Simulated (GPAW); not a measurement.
# Magnetic state of NiI2 from several starts

Does NiI2 prefer parallel or opposed moments, or none?

Calculated with GPAW 26.7.0; PBE with U = 6 eV on Ni d; plane waves with GPAW's PAW setups, scalar-relativistic.

This is a report of a sequence of runs, with most program output left out.

The database entry behind the starting cell differs from later determinations by our own check (c about 0.7 % short), so it need not match the best structure at ambient conditions.

## 1. Set-up

It takes space group R-3m (No. 166, trigonal). The conventional cell has a = 3.903 Å, b = 3.903 Å, c = 19.670 Å, α = 90.00°, β = 90.00°, γ = 120.00°. Ni has 6 I at 2.79 Å nearest. I has 3 Ni at 2.79 Å nearest. Farther neighbours and most contacts between anions are not listed.

## 2. Order 1, typed as ferro +

Parallel moments need no larger cell; this start tests for a ferromagnetic state only. A Hubbard U of customary size acts on the open shell; it was not fitted to this crystal.

The input, order1.py:

```python
import json
import numpy as np
from ase import Atoms
from ase.parallel import paropen, parprint
from gpaw import GPAW

atoms = Atoms(['Ni', 'I', 'I'],
    cell=[[1.9515, 1.12669905, 6.55666667],
         [-1.9515, 1.12669905, 6.55666667],
         [0.0, -2.2533981, 6.55666667]],
    scaled_positions=[[0.0, 0.0, 0.0],
         [0.25, 0.25, 0.25],
         [0.75, 0.75, 0.75]],
    pbc=True,
    magmoms=[2.0, 0.0, 0.0])
atoms.calc = GPAW(mode={'name': 'pw', 'ecut': 550},
    xc='PBE',
    kpts={'size': (8, 8, 8), 'gamma': True},
    occupations={'name': 'fermi-dirac', 'width': 0.05},
    convergence={'density': 1e-05, 'energy': 1e-05},
    maxiter=200,
    setups={'Ni': ':d,6.0'},
    symmetry={'tolerance': 1e-4},
    txt='order1.txt')
e = atoms.get_potential_energy(force_consistent=True)
res = {'free_energy': e, 'energy_sigma0': atoms.get_potential_energy(), 'fermi_energy': atoms.calc.get_fermi_level()}
res['moments'] = atoms.get_magnetic_moments().tolist()
res['total'] = atoms.get_magnetic_moment()
parprint('site moments (muB):', np.round(res['moments'], 3))
parprint(f"total moment: {res['total']:.3f} muB")
parprint(f'free energy: {e:.6f} eV')
atoms.calc.write('order1.gpw')
with paropen('results.json', 'w') as f:
    json.dump(res, f)
```

On the command line:

```console
$ OMP_NUM_THREADS=1 mpirun -n 4 gpaw python order1.py > order1.log
```

The job ended after 1.7 min (4 MPI ranks of Arm Neoverse V2, shared host; peak memory 1.3 GiB).

The program warns that the cell vectors are strongly skewed. A reduced cell would be the safer input.

Spin moment in the augmentation sphere by atom:

| atom | spin moment in the augmentation sphere (μB) |
| --- | --- |
| Ni1 | 1.66 |
| I2 | 0.10 |
| I3 | 0.10 |

Read from the output:

* magnetization: 2.000 μB
* final state: ferromagnetic

After 18 cycles the largest moment stands at 1.66 μB.

## 3. Order 2, typed as antiferro q=(0,0,1/2) +-

Reversing part of the moments tests the sign of the couplings between them.

The cell is doubled to 6 atoms to hold this order. Its mesh is chosen so that both cells sample the same points.

The input, order2.py:

```python
import json
import numpy as np
from ase import Atoms
from ase.parallel import paropen, parprint
from gpaw import GPAW

atoms = Atoms(['Ni', 'Ni', 'I', 'I', 'I', 'I'],
    cell=[[1.9515, 1.12669905, 6.55666667],
         [-1.9515, 1.12669905, 6.55666667],
         [0.0, -4.5067962, 13.11333333]],
    scaled_positions=[[0.0, 0.0, 0.0],
         [0.0, 0.0, 0.5],
         [0.25, 0.25, 0.125],
         [0.25, 0.25, 0.625],
         [0.75, 0.75, 0.375],
         [0.75, 0.75, 0.875]],
    pbc=True,
    magmoms=[2.0, -2.0, 0.0, 0.0, 0.0, 0.0])
atoms.calc = GPAW(mode={'name': 'pw', 'ecut': 550},
    xc='PBE',
    kpts={'size': (8, 8, 4), 'gamma': True},
    occupations={'name': 'fermi-dirac', 'width': 0.05},
    convergence={'density': 1e-05, 'energy': 1e-05},
    maxiter=200,
    setups={'Ni': ':d,6.0'},
    symmetry={'tolerance': 1e-4},
    txt='order2.txt')
e = atoms.get_potential_energy(force_consistent=True)
res = {'free_energy': e, 'energy_sigma0': atoms.get_potential_energy(), 'fermi_energy': atoms.calc.get_fermi_level()}
res['moments'] = atoms.get_magnetic_moments().tolist()
res['total'] = atoms.get_magnetic_moment()
parprint('site moments (muB):', np.round(res['moments'], 3))
parprint(f"total moment: {res['total']:.3f} muB")
parprint(f'free energy: {e:.6f} eV')
atoms.calc.write('order2.gpw')
with paropen('results.json', 'w') as f:
    json.dump(res, f)
```

On the command line:

```console
$ OMP_NUM_THREADS=1 mpirun -n 4 gpaw python order2.py > order2.log
```

The job ended after 10 min (4 MPI ranks; peak memory 2.4 GiB).

Spin moment in the augmentation sphere by atom:

```csv
atom,spin moment in the augmentation sphere (μB)
Ni1,1.66
Ni2,-1.66
I3,0.03
I4,-0.03
I5,-0.03
I6,0.03
```

Read from the output:

```yaml
magnetization: 0 μB
final_state: antiferromagnetic
```

It lies 0.905 meV a seeded atom over the first start, and its largest moment is 1.66 μB against 1.66 μB.

## 4. Run 3 (no spin polarisation)

A run without seeds gives the energy of the state without moments.

The input, nospin.py:

```python
import json
import numpy as np
from ase import Atoms
from ase.parallel import paropen, parprint
from gpaw import GPAW

atoms = Atoms(['Ni', 'I', 'I'],
    cell=[[1.9515, 1.12669905, 6.55666667],
         [-1.9515, 1.12669905, 6.55666667],
         [0.0, -2.2533981, 6.55666667]],
    scaled_positions=[[0.0, 0.0, 0.0],
         [0.25, 0.25, 0.25],
         [0.75, 0.75, 0.75]],
    pbc=True)
atoms.calc = GPAW(mode={'name': 'pw', 'ecut': 550},
    xc='PBE',
    kpts={'size': (8, 8, 8), 'gamma': True},
    occupations={'name': 'fermi-dirac', 'width': 0.05},
    convergence={'density': 1e-05, 'energy': 1e-05},
    maxiter=200,
    setups={'Ni': ':d,6.0'},
    symmetry={'tolerance': 1e-4},
    txt='nospin.txt')
e = atoms.get_potential_energy(force_consistent=True)
res = {'free_energy': e, 'energy_sigma0': atoms.get_potential_energy(), 'fermi_energy': atoms.calc.get_fermi_level()}
parprint(f'free energy: {e:.6f} eV')
atoms.calc.write('nospin.gpw')
with paropen('results.json', 'w') as f:
    json.dump(res, f)
```

On the command line:

```console
$ OMP_NUM_THREADS=1 mpirun -n 4 gpaw python nospin.py > nospin.log
```

Run time: 43 s. Hardware: 4 MPI ranks; peak memory 1 GiB; 2.8 min of CPU time.

Read from the output:

- final state: non-magnetic (no spin polarisation)

It lies 2047 meV a seeded atom over the first start.

## 5. Energies of the orders

These are free energies at a smearing of 0.05 eV, so its entropy term is in the differences. They are divided by the number of seeded atoms, so that cells of unlike size compare. Wavevectors q in the names are fractions of the reciprocal vectors of the first run's cell.

Orders:

```
                   start        final state  typed order kept  energy over the lowest (meV a seeded atom)  largest site moment (μB)  net moment (μB a primitive cell)  mesh matched  CPU time (s)
                 ferro +      ferromagnetic               yes                                           0                     1.663                                 2           yes           406
antiferro q=(0,0,1/2) +-  antiferromagnetic               yes                                      0.9053                     1.664                                 0           yes          2494
    no spin polarisation       non-magnetic                 -                                        2047                         0                                 0           yes         169.9
```

## 6. Summary of results

```json
{
  "lowest state found": "ferromagnetic (typed ferro +)",
  "largest site moment": "1.66 μB",
  "next state": "antiferromagnetic, 0.905 meV a seeded atom higher",
  "run without spin seeds, over the lowest": "2047 meV a seeded atom"
}
```

What this shows: The lowest state found is ferromagnetic, reached from the start ferro +, with moments up to 1.66 μB. The two lowest states lie so close that the mesh, the functional or spin–orbit coupling could swap them. Under a U a spinless open shell is left with part-filled orbitals, which the U penalises, so its energy is no clean measure of what the moments gain. This is the lowest of 3 finished starts, no proof of the ground state.

[Logs and program files are shortened in this print: banners, set-up blocks, solver, clock and traceback lines can be left out without a mark of their own.]

[Logs are printed without paths, hosts, clocks, repeated set-up lines and the standing remarks that a program may print on its own settings, such as how far it seeks lower states.]

[Hosts, paths, dates, database ids (printed as entryN), source tags and the programs' standing remarks are cut or masked in the printed files.]

[Where a cell is said to come from a database of computed structures, the database is the Materials Project.]
